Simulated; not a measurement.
# VPt3: parallel and opposed starts

Aim: find out whether VPt3 carries moments, and which collinear order costs least.

Method: PBEsol; plane-wave spin-polarised DFT, collinear, default PAW files, self-consistent single point.

In doubt: couplings from runs with rigid moments are approximate, which bears on exchange couplings and what follows from them.

## (1) The starting structure

The structure is tetragonal, space group I4/mmm (No. 139). Conventional cell: a = 3.861 Å, b = 3.861 Å, c = 7.824 Å, α = 90.00°, β = 90.00°, γ = 90.00°. V has 12 Pt at 2.73 to 2.75 Å nearest. Nearest to Pt lie 4 V at 2.73 Å and 8 Pt at 2.75 Å. Nearest to Pt lie 8 Pt at 2.73 to 2.75 Å and 4 V at 2.75 Å. Farther neighbours are not listed.

## (2) Start 1: ferro ++++

The first start has every moment pointing the same way.

The input, input.yaml:

```yaml
crystal:
  lattice:
    - [-1.9305, 1.9305, 3.912]
    - [1.9305, -1.9305, 3.912]
    - [1.9305, 1.9305, -3.912]
  atoms:
    - { symbol: V, position: [0.0, 0.0, 0.0], spin: 1.5 }
    - { symbol: Pt, position: [0.5, 0.5, 0.0], spin: 0.6 }
    - { symbol: Pt, position: [0.75, 0.25, 0.5], spin: 0.6 }
    - { symbol: Pt, position: [0.25, 0.75, 0.5], spin: 0.6 }
magnetization:
  spin_polarized: true
kpoints:
  mp_grid: { grid: [12, 12, 12] }
hamiltonian:
  xc: pbesol
scf:
  occupations: { method: fermi_dirac, width: 0.1 }
  lower_state_search: "off"
checkpoint:
  write: ground.run
  compress: false
  write_wavefunctions: false
  write_every: 100000
```

Run with:

```sh
> dft run input.yaml --threads 2 --pin off --max-ram 5120MiB --backend cpu --events-out ev --progress --plain --runs-dir out
```

Numbers of over 12 decimals in the logs are rounded to 6 here.

Log:

```text
Engine: dft, aarch64-unknown-linux-gnu
Pseudopotentials: kind: paw
Pseudopotential: V, paw, valence charge 13, recommended cutoff 420 eV (normal), V.paw
Pseudopotential: Pt, paw, valence charge 18, recommended cutoff 420 eV (normal), Pt.paw
Functional definition: PBEsol
  exchange = pbesol_x
  correlation = pbesol_c
Crystal: 4 atoms, lattice volume = 58.317 Å³
Basis set: ecut = 420 eV, 1145 PW (Γ)
Bands: 43, of which v1, the nominal top of the filled ones, is band 34 counted from 1 (33 counted from 0)
Symmetry: 16 space group operations
Space group: I4/mmm (ITA 139), of the structure as read, at distance tolerance 3.9e-5 Å
Magnetic group: BNS 139.531 (UNI 1191), of the structure as read, at distance tolerance 3.9e-5 Å
k-points: 163 of 1728
Non-local potential: V, projectors of the file, l = 0: 3, l = 1: 2, l = 2: 3, l = 3: 1
Non-local potential: Pt, projectors of the file, l = 0: 3, l = 1: 2, l = 2: 2, l = 3: 1
PAW form: soft (Blöchl's): semilocal exchange-correlation on the pseudo side does not see the compensation charge
PAW frozen core: V, regenerated for the run's functional, and the local potential with it (the file was generated under x = pbe(κ = 0.804, μ = 0.219515), c = pbe(β = 0.066725))
PAW frozen core: Pt, regenerated for the run's functional, and the local potential with it (the file was generated under x = pbe(κ = 0.804, μ = 0.219515), c = pbe(β = 0.066725))
PAW one-centre angular grid: V, 590 points (default); XC on 64 Gauss nodes
PAW one-centre angular grid: Pt, 590 points (default); XC on 64 Gauss nodes
Initial density: superposition of atomic densities (chi_scale 0.1, normalization cell, long waves kept (reshape's long-wave potential 0.00 eV rms))
Starting moments: Σ|m| = 3.3 μB on 4 of 4 sites
Initial wavefunctions: pseudopotential atomic-orbital guess
Functional: x = pbesol(κ = 0.804, μ = 0.123457), c = pbesol(β = 0.046)
SCF iter   1: F=—  HF=-40049.252782 eV  |F-HF|=—  |Δ(HF+E_count)|=         —  Δρ=2.05e-1 (↑1.97e-1 ↓2.05e-1)  dr2=1.57e2  dr2_m=5.67e-1  M=1.422 μB ∫|m|=1.462 μB  β_m=0.30  ethr=3.10e-3  ⟨swp⟩=5.4  Hψ=44201  notcnv=0  defer=51
preconditioner: auto → Kerker (q_TF=auto, 2.792 Å⁻¹)  [metal: Δε(μ)=0.002 eV  Ē_g=7.620 eV  σ=0.100 eV  W_gap=0.01  n_scr=14 (ndim 8)  ℏωp=28.8 eV  f_vac=0.000  D(μ)=4.55/eV (n_scr^D=60)]
spin=Collinear: Kerker preconditioning applied to the charge; magnetization (m = ρ↑ − ρ↓) channel mixes plain (no charge-response kernel on spin).
SCF iter   2: F=—  HF=-40043.195389 eV  |F-HF|=—  |Δ(HF+E_count)|=    6.06e0  Δρ=1.50e-1 (↑1.50e-1 ↓7.02e-2)  dr2=2.87e1  dr2_m=1.51e0  M=0.214 μB ∫|m|=0.264 μB  β_m=0.30  ethr=3.10e-3  ⟨swp⟩=3.9  Hψ=32432  notcnv=0  defer=226
SCF iter   3: F=—  HF=-40039.738690 eV  |F-HF|=—  |Δ(HF+E_count)|=    3.46e0  Δρ=8.16e-2 (↑8.16e-2 ↓3.46e-2)  dr2=6.65e0  dr2_m=5.30e-1  M=0.398 μB ∫|m|=0.452 μB  β_m=0.30  ethr=3.10e-3  ⟨swp⟩=2.7  Hψ=26852  notcnv=0  defer=367
SCF iter   4: F=—  HF=-40048.218365 eV  |F-HF|=—  |Δ(HF+E_count)|=    8.48e0  Δρ=2.47e-1 (↑2.42e-1 ↓2.47e-1)  dr2=1.96e2  dr2_m=4.99e-2  M=0.839 μB ∫|m|=0.872 μB  β_m=0.30  ethr=3.10e-3  ⟨swp⟩=3.9  Hψ=36274  notcnv=0  defer=343
SCF iter   5: F=—  HF=-40039.272263 eV  |F-HF|=—  |Δ(HF+E_count)|=    8.95e0  Δρ=6.12e-2 (↑6.12e-2 ↓3.90e-2)  dr2=7.11e0  dr2_m=2.08e-1  M=0.270 μB ∫|m|=0.328 μB  β_m=0.30  ethr=3.10e-3  ⟨swp⟩=3.2  Hψ=31839  notcnv=0  defer=279
SCF iter   6: F=—  HF=-40038.681922 eV  |F-HF|=—  |Δ(HF+E_count)|=   5.90e-1  Δρ=9.68e-3 (↑9.66e-3 ↓9.68e-3)  dr2=8.89e-2  dr2_m=3.64e-2  M=0.506 μB ∫|m|=0.547 μB  β_m=0.30  ethr=3.10e-3  ⟨swp⟩=2.2  Hψ=22366  notcnv=0  defer=227
SCF iter   7: F=—  HF=-40038.739490 eV  |F-HF|=—  |Δ(HF+E_count)|=   5.76e-2  Δρ=2.04e-2 (↑2.04e-2 ↓1.46e-2)  dr2=8.14e-1  dr2_m=3.84e-2  M=0.379 μB ∫|m|=0.443 μB  β_m=0.30  ethr=1.33e-4  ⟨swp⟩=2.0  Hψ=23901  notcnv=0  defer=224
SCF iter   8: F=—  HF=-40038.691973 eV  |F-HF|=—  |Δ(HF+E_count)|=   4.75e-2  Δρ=7.73e-3 (↑7.73e-3 ↓6.02e-3)  dr2=1.12e-1  dr2_m=1.05e-2  M=0.462 μB ∫|m|=0.523 μB  β_m=0.30  ethr=1.33e-4  ⟨swp⟩=2.0  Hψ=25464  notcnv=0  defer=224
Mixer restart at iter 8: flushing history
spin-set hold released at iteration 8 (site moments contracting): the magnetisation degrees of freedom join the quasi-Newton model from the next iteration; the mixer history was flushed
SCF iter   9: F=—  HF=-40038.693346 eV  |F-HF|=—  |Δ(HF+E_count)|=   1.37e-3  Δρ=6.09e-3 (↑6.09e-3 ↓4.64e-3)  dr2=3.94e-2  dr2_m=8.61e-3  M=0.409 μB ∫|m|=0.490 μB  β_m=0.28  ethr=1.33e-4  ⟨swp⟩=2.0  Hψ=16849  notcnv=0  defer=220
[...]
SCF iter  12: F=—  HF=-40038.693523 eV  |F-HF|=—  |Δ(HF+E_count)|=   7.62e-4  Δρ=3.94e-4 (↑3.94e-4 ↓3.22e-4)  dr2=3.66e-5  dr2_m=6.24e-5  M=0.388 μB ∫|m|=0.523 μB  β_m=0.75  ethr=1.49e-6  ⟨swp⟩=2.3  Hψ=23003  notcnv=0  defer=216
SCF iter  13: F=—  HF=-40038.693555 eV  |F-HF|=—  |Δ(HF+E_count)|=   3.23e-5  Δρ=1.09e-4 (↑1.09e-4 ↓3.75e-5)  dr2=1.41e-5  dr2_m=1.88e-6  M=0.385 μB ∫|m|=0.527 μB  β_m=0.88  ethr=5.46e-8  ⟨swp⟩=2.0  Hψ=22813  notcnv=0  defer=216
SCF iter  14: F=—  HF=-40038.693557 eV  |F-HF|=—  |Δ(HF+E_count)|=   1.54e-6  Δρ=1.11e-4 (↑1.11e-4 ↓2.90e-5)  dr2=1.61e-5  dr2_m=1.19e-6  M=0.386 μB ∫|m|=0.529 μB  β_m=0.94  ethr=2.11e-8  ⟨swp⟩=1.0  Hψ=13822  notcnv=0  defer=216
SCF iter  15: F=—  HF=-40038.693556 eV  |F-HF|=—  |Δ(HF+E_count)|=   1.61e-7  Δρ=5.71e-5 (↑5.71e-5 ↓1.90e-5)  dr2=2.80e-6  dr2_m=5.61e-7  M=0.387 μB ∫|m|=0.530 μB  β_m=0.97  ethr=2.11e-8  ⟨swp⟩=1.0  Hψ=13809  notcnv=0  defer=216
SCF iter  16: F=—  HF=-40038.693557 eV  |F-HF|=—  |Δ(HF+E_count)|=   6.57e-7  Δρ=4.61e-5 (↑1.72e-5 ↓4.61e-5)  dr2=3.70e-6  dr2_m=1.33e-7  M=0.388 μB ∫|m|=0.532 μB  β_m=0.98  ethr=4.19e-9  ⟨swp⟩=1.6  Hψ=16753  notcnv=0  defer=216
SCF iter  17: F=—  HF=-40038.693558 eV  |F-HF|=—  |Δ(HF+E_count)|=   4.75e-7  Δρ=2.80e-5 (↑1.77e-5 ↓2.80e-5)  dr2=1.55e-6  dr2_m=2.86e-8  M=0.390 μB ∫|m|=0.535 μB  β_m=0.79  ethr=4.19e-9  ⟨swp⟩=1.8  Hψ=16103  notcnv=0  defer=216
SCF iter  18: F=—  HF=-40038.693558 eV  |F-HF|=—  |Δ(HF+E_count)|=   2.96e-7  Δρ=5.21e-5 (↑5.21e-5 ↓2.63e-5)  dr2=5.31e-6  dr2_m=1.01e-7  M=0.391 μB ∫|m|=0.537 μB  β_m=0.73  ethr=2.31e-9  ⟨swp⟩=2.0  Hψ=20179  notcnv=0  defer=216  recentre
iter 19 did not close the SCF: its close was put off for a magnetic moment that had not settled (scf_convergence_deferred on its scf_iter line)
SCF iter  19: F=-40038.693558 eV  HF=-40038.693558 eV  |F-HF|=3.15e-8  |Δ(HF+E_count)|=   2.54e-7  Δρ=3.77e-6 (↑3.55e-6 ↓3.77e-6)  dr2=3.20e-8  dr2_m=1.69e-9  M=0.392 μB ∫|m|=0.538 μB  β_m=0.86  ethr=1.49e-10  ⟨swp⟩=1.2  Hψ=31876  notcnv=0
SCF iter  20: F=-40038.693558 eV  HF=-40038.693558 eV  |F-HF|=5.24e-9  |Δ(HF+E_count)|=  8.73e-10  Δρ=1.72e-6 (↑1.72e-6 ↓1.18e-6)  dr2=5.82e-9  dr2_m=2.27e-10  M=0.392 μB ∫|m|=0.538 μB  ethr=4.78e-11  ⟨swp⟩=1.0  Hψ=30209  notcnv=0
SCF 1 converged in 20 iterations: F = -40038.693558 eV  dr2 = 5.82e-9
  greatest PAW one-centre occupation: 1.000 electrons in one spin orbital (limit 2), on the Pt atom at site 3 (counted from 0), in its partial waves of l = 0
SCF converged after 20 iterations
Magnetization: 0.3921 μB (33.6960 up, 33.3040 down)
Absolute magnetization: 0.5389 μB (∫|ρ↑−ρ↓|, with the PAW one-centre terms)
Spin contamination: 0.0314 ħ² per cell (⟨S²⟩ above its minimum at these occupations)
Per-site moments (μB) at R_I (Å): [(0.417778, 1.126182), (-0.023111, 1.126182), (-0.019943, 1.126182), (-0.019943, 1.126182)]
Free energy (F): -40038.693558 eV
Harris-Foulkes:  -40038.693558 eV  (|F-HF|=5.24e-9)
Internal energy: -40038.568407 eV  (E = F + TS)
E sigma→0 (E₀):  -40038.630982 eV
Entropy (-TS):   -0.125150 eV (-31.288 meV/atom)
Fermi energy:    22.180800 eV
--- Per-component energies (eV) ---
  E_band       = -551.476960
  E_kinetic    = 2250.094977
  E_local      = -5323.724460  (includes V_loc(G=0)·N_el)
  E_nonlocal   = 560.717815
  E_hartree    = 2052.293514
  E_xc         = -912.483191
  E_vxc        = -1074.680703  (∫ρ·V_xc dr)
  E_paw        = -29033.773099  (= ΣΔE_a)
  E_vpaw       = -1068.472229  (= ΣTr[D̂ρ^β])
  E_aug_tail   = 0.000776  (compensation charges beyond the density's cutoff)
  E_ewald      = -9632.705361
  E_core_change = 1.010623  (= ΣΔE_core)
  E_smearing   = -0.125150  (= −TS)
  E_closure    = 0.000000  (closes the sum)
  Σ components = -40038.693558   (vs F -40038.693558, Δ=0.00e0)
```

Wall time 35 s (2 threads of Arm Neoverse V2, shared host); peak memory 0.72 GiB; 67 s of CPU time.

In the SCF lines HF is the Harris–Foulkes energy and dr2 the Hartree energy of the density residual, in eV; the loop may stop once dr2 is under the threshold and the program's other checks hold. Hψ counts applications of the Hamiltonian.

Site moment by atom:

| atom | site moment (μB) |
| --- | --- |
| V1 | 0.418 |
| Pt2 | -0.023 |
| Pt3 | -0.020 |
| Pt4 | -0.020 |

The run ends ferromagnetic, with moments up to 0.418 μB; some typed moments fell under 0.15 μB.

## (3) Order 2, typed as antiferro q=(0,0,1/2) +−−++−+−

Wavevectors q are in fractions of the reciprocal vectors of the first cell as typed.

Now an order with opposed moments, at the same cutoff and smearing.

This order needs a doubled cell of 8 atoms.

input.yaml, the sections that differ from step 2:

```yaml
crystal:
  lattice:
    - [-1.9305, 1.9305, 3.912]
    - [1.9305, -1.9305, 3.912]
    - [3.861, 3.861, -7.824]
  atoms:
    - { symbol: V, position: [0.0, 0.0, 0.0], spin: 1.5 }
    - { symbol: V, position: [0.0, 0.0, 0.5], spin: -1.5 }
    - { symbol: Pt, position: [0.5, 0.5, 0.0], spin: -0.6 }
    - { symbol: Pt, position: [0.5, 0.5, 0.5], spin: 0.6 }
    - { symbol: Pt, position: [0.75, 0.25, 0.25], spin: 0.6 }
    - { symbol: Pt, position: [0.75, 0.25, 0.75], spin: -0.6 }
    - { symbol: Pt, position: [0.25, 0.75, 0.25], spin: 0.6 }
    - { symbol: Pt, position: [0.25, 0.75, 0.75], spin: -0.6 }
kpoints:
  mp_grid: { grid: [12, 12, 6] }
# magnetization, hamiltonian, scf, checkpoint: as in step 2
```

Log:

```text
[...]
Crystal: 8 atoms, lattice volume = 116.635 Å³
Basis set: ecut = 420 eV, 2263 PW (Γ)
Bands: 85, of which v1, the nominal top of the filled ones, is band 67 counted from 1 (66 counted from 0)
Symmetry: 4 space group operations
[...]
k-points: 154 of 864 (time reversal used)
[...]
Starting moments: Σ|m| = 6.6 μB on 8 of 8 sites
Starting magnetic order: antiferromagnet; a translation exchanges its spin sublattices: spin-degenerate at every k-point
[...]
SCF iter   1: F=—  HF=-80098.527623 eV  |F-HF|=—  |Δ(HF+E_count)|=         —  Δρ=2.00e-1 (↑2.00e-1 ↓2.00e-1)  dr2=3.09e2  dr2_m=1.22e0  M=0.000 μB ∫|m|=2.778 μB  β_m=0.30  ethr=3.10e-3  ⟨swp⟩=4.9  Hψ=39415  notcnv=0  defer=288
[...]
SCF iter  20: F=-80077.391510 eV  HF=-80077.391510 eV  |F-HF|=3.78e-10  |Δ(HF+E_count)|=   6.07e-9  Δρ=4.80e-7 (↑4.80e-7 ↓4.80e-7)  dr2=6.44e-10  dr2_m=7.26e-11  M=0.000 μB ∫|m|=1.465 μB  ethr=7.46e-11  ⟨swp⟩=2.0  Hψ=22928  notcnv=0
SCF 1 converged in 20 iterations: F = -80077.391510 eV  dr2 = 6.44e-10
[...]
SCF converged after 20 iterations
Magnetization: 0.0000 μB (67.0000 up, 67.0000 down)
Absolute magnetization: 1.4655 μB (∫|ρ↑−ρ↓|, with the PAW one-centre terms)
[...]
Per-site moments (μB) at R_I (Å): [(0.575729, 1.126182), (-0.575729, 1.126182), (0.030661, 1.126182), (-0.030661, 1.126182), (8.956130330085446e-7, 1.126182), (-8.956130330087212e-7, 1.126182), (8.956130329884291e-7, 1.126182), (-8.956130329953175e-7, 1.126182)]
Free energy (F): -80077.391510 eV
[...]
Internal energy: -80077.150769 eV  (E = F + TS)
E sigma→0 (E₀):  -80077.271139 eV
Entropy (-TS):   -0.240741 eV (-30.093 meV/atom)
Fermi energy:    22.180455 eV
[...]
```

The job ended after 2.2 min (2 threads; peak memory 1.6 GiB; 4.1 min of CPU time).

Site moment by atom:

| atom | site moment (μB) |
| --- | --- |
| V1 | 0.576 |
| V2 | -0.576 |
| Pt3 | 0.031 |
| Pt4 | -0.031 |
| Pt5 | 0.000 |
| Pt6 | 0.000 |
| Pt7 | 0.000 |
| Pt8 | 0.000 |

The run ends antiferromagnetic, with moments up to 0.576 μB; some typed moments fell under 0.15 μB, 0.549 meV an atom below the first run in free energy.

## (4) Order 3, typed as antiferro q=(1/2,1/2,1/2) +−+−+−+−

A self-consistent run from these starting moments shows which magnetic state they lead to.

The cell is doubled to 8 atoms to hold this order.

This run holds the same structure in another cell (a 4.770 → 9.541 Å, b 4.770 → 7.824 Å, c 9.541 → 3.861 Å, α 132.3 → 90.0°, β 132.3 → 66.1°, γ 69.8 → 34.9°).

input.yaml, the sections that differ from step 3:

```yaml
crystal:
  lattice:
    - [-3.861, 3.861, 7.824]
    - [0.0, 0.0, 7.824]
    - [0.0, 3.861, 0.0]
  atoms:
    - { symbol: V, position: [0.0, 0.0, 0.0], spin: 1.5 }
    - { symbol: V, position: [0.5, 0.0, 0.0], spin: -1.5 }
    - { symbol: Pt, position: [0.0, 0.5, 0.0], spin: 0.6 }
    - { symbol: Pt, position: [0.5, 0.5, 0.0], spin: -0.6 }
    - { symbol: Pt, position: [0.0, 0.25, 0.5], spin: 0.6 }
    - { symbol: Pt, position: [0.5, 0.25, 0.5], spin: -0.6 }
    - { symbol: Pt, position: [0.5, 0.75, 0.5], spin: 0.6 }
    - { symbol: Pt, position: [0.0, 0.75, 0.5], spin: -0.6 }
kpoints:
  mp_grid: { grid: [6, 12, 12] }
# magnetization, hamiltonian, scf, checkpoint: as in step 3
```

Log:

```text
[...]
Crystal: 8 atoms, lattice volume = 116.635 Å³
Basis set: ecut = 420 eV, 2315 PW (Γ)
Bands: 85, of which v1, the nominal top of the filled ones, is band 67 counted from 1 (66 counted from 0)
Symmetry: 8 space group operations
[...]
k-points: 100 of 864 (time reversal used)
[...]
Starting moments: Σ|m| = 6.6 μB on 8 of 8 sites
[...]
Free energy (F): -80077.386687 eV
[...]
Internal energy: -80077.136115 eV  (E = F + TS)
E sigma→0 (E₀):  -80077.261401 eV
Entropy (-TS):   -0.250572 eV (-31.321 meV/atom)
Fermi energy:    22.185327 eV
[...]
[key lines of the parts left out:]
SCF converged after 20 iterations
Magnetization: 0.0000 μB (67.0000 up, 67.0000 down)
```

Wall time 1.8 min (2 threads); peak memory 1.2 GiB; 3.4 min of CPU time.

Site moment by atom:

| atom | site moment (μB) |
| --- | --- |
| V1 | 0.414 |
| V2 | -0.414 |
| Pt3 | 0.003 |
| Pt4 | -0.003 |
| Pt5 | 0.000 |
| Pt6 | 0.000 |
| Pt7 | 0.000 |
| Pt8 | 0.000 |

The run ends antiferromagnetic, with moments up to 0.414 μB; some typed moments fell under 0.15 μB, 0.0536 meV an atom above the first run in free energy.

## (5) Start 4: antiferro q=(1/2,1/2,1/2) +−−++−−+

A self-consistent run from these starting moments shows which magnetic state they lead to.

The cell is doubled to 8 atoms to hold this order.

input.yaml, the sections that differ from step 4:

```yaml
crystal:
  lattice:
    - [-3.861, 3.861, 7.824]
    - [0.0, 0.0, 7.824]
    - [0.0, 3.861, 0.0]
  atoms:
    - { symbol: V, position: [0.0, 0.0, 0.0], spin: 1.5 }
    - { symbol: V, position: [0.5, 0.0, 0.0], spin: -1.5 }
    - { symbol: Pt, position: [0.0, 0.5, 0.0], spin: -0.6 }
    - { symbol: Pt, position: [0.5, 0.5, 0.0], spin: 0.6 }
    - { symbol: Pt, position: [0.0, 0.25, 0.5], spin: 0.6 }
    - { symbol: Pt, position: [0.5, 0.25, 0.5], spin: -0.6 }
    - { symbol: Pt, position: [0.5, 0.75, 0.5], spin: -0.6 }
    - { symbol: Pt, position: [0.0, 0.75, 0.5], spin: 0.6 }
# magnetization, kpoints, hamiltonian, scf, checkpoint: as in step 4
```

Log:

```text
[...]
Crystal: 8 atoms, lattice volume = 116.635 Å³
Basis set: ecut = 420 eV, 2315 PW (Γ)
Bands: 85, of which v1, the nominal top of the filled ones, is band 67 counted from 1 (66 counted from 0)
[... 1 set-up line as in the run before ...]
[...]
k-points: 172 of 864
[...]
Starting moments: Σ|m| = 6.6 μB on 8 of 8 sites
[...]
Per-site moments (μB) at R_I (Å): [(0.414195, 1.126182), (-0.414195, 1.126182), (0.00273821, 1.126182), (-0.00273821, 1.126182), (-2.080064654704717e-7, 1.126182), (2.0800646547207347e-7, 1.126182), (2.080064654506744e-7, 1.126182), (-2.080064654530524e-7, 1.126182)]
Free energy (F): -80077.386687 eV
[...]
Internal energy: -80077.136119 eV  (E = F + TS)
E sigma→0 (E₀):  -80077.261403 eV
Entropy (-TS):   -0.250568 eV (-31.321 meV/atom)
Fermi energy:    22.185325 eV
[...]
[key lines of the parts left out:]
SCF converged after 21 iterations
Magnetization: 0.0000 μB (67.0000 up, 67.0000 down)
```

The job ended after 98 s (2 threads; peak memory 1.8 GiB; 3.2 min of CPU time).

The run ends antiferromagnetic, with moments up to 0.414 μB; some typed moments fell under 0.15 μB, 0.0536 meV an atom above the first run in free energy.

## (6) The states side by side

Lowest of the starts tried; no proof of the ground state; magnetic atoms are those with over 0.1 μB in the lowest state with moments; «order kept» is no where a typed moment turned over or fell under 0.15 μB. Ranking, by row:

| typed order | final state | order kept | energy over the lowest (meV an atom) | energy (meV a magnetic atom) | largest moment (μB) | net moment (μB a cell) | atoms |
| --- | --- | --- | --- | --- | --- | --- | --- |
| antiferro q=(0,0,1/2) +--++-+- | antiferromagnetic | no | 0 | 0 | 0.576 | 0 | 8 |
| ferro ++++ | ferromagnetic | no | 0.549 | 2.197 | 0.418 | 0.392 | 4 |
| antiferro q=(1/2,1/2,1/2) +--++--+ | antiferromagnetic | no | 0.603 | 2.412 | 0.414 | 0 | 8 |
| antiferro q=(1/2,1/2,1/2) +-+-+-+- | antiferromagnetic | no | 0.603 | 2.412 | 0.414 | 0 | 8 |

## (7) What came out

| Quantity | Value |
| --- | --- |
| lowest state found | antiferromagnetic (typed antiferro q=(0,0,1/2) +−−++−+−) |
| largest site moment in that state | 0.576 μB |
| net moment a cell in that state | 0 μB |
| next state | ferromagnetic, 2.20 meV a magnetic atom higher |

In words: Of the runs that finished, the antiferromagnetic state from the start «antiferro q=(0,0,1/2) +−−++−+−» lies lowest, with moments up to 0.576 μB, 2.2 meV a magnetic atom below the next, a ferromagnetic state. A coupling run on the lowest state with moments reads a negative rotation (-0.41 meV a cell at q = (0.25, 0.25, -0.50) of its cell, a point of a coarse mesh), so another order, collinear or not, may lie lower; for orders in the ranking the self-consistent energies outweigh this reading. These are free energies at a smearing of 0.1 eV; extrapolated to zero width the step to the next state is 4.59 meV a magnetic atom.

Caveats: Only free energies at a smearing of 0.1 eV are compared; with states at the Fermi level the differences shift at zero width. Only 3 distinct end states were reached, which is no proof of the ground state: further patterns and wavevectors are not in the ranking. The cell is a database entry; whether it is the phase that this substance takes at low temperature was not checked, so the results belong to this structure alone. The program's own search for lower states was off in the run that this rests on.

[Logs and program files are shortened in this print: banners, set-up blocks, solver, clock and traceback lines can be left out without a mark of their own.]

[Logs are printed without paths, hosts, clocks, repeated set-up lines and the standing remarks that a program may print on its own settings, such as how far it seeks lower states.]

[Hosts, paths, dates, database ids (printed as entryN), source tags and the programs' standing remarks are cut or masked in the printed files.]

[Where a cell is said to come from a database of computed structures, the database is the Materials Project.]
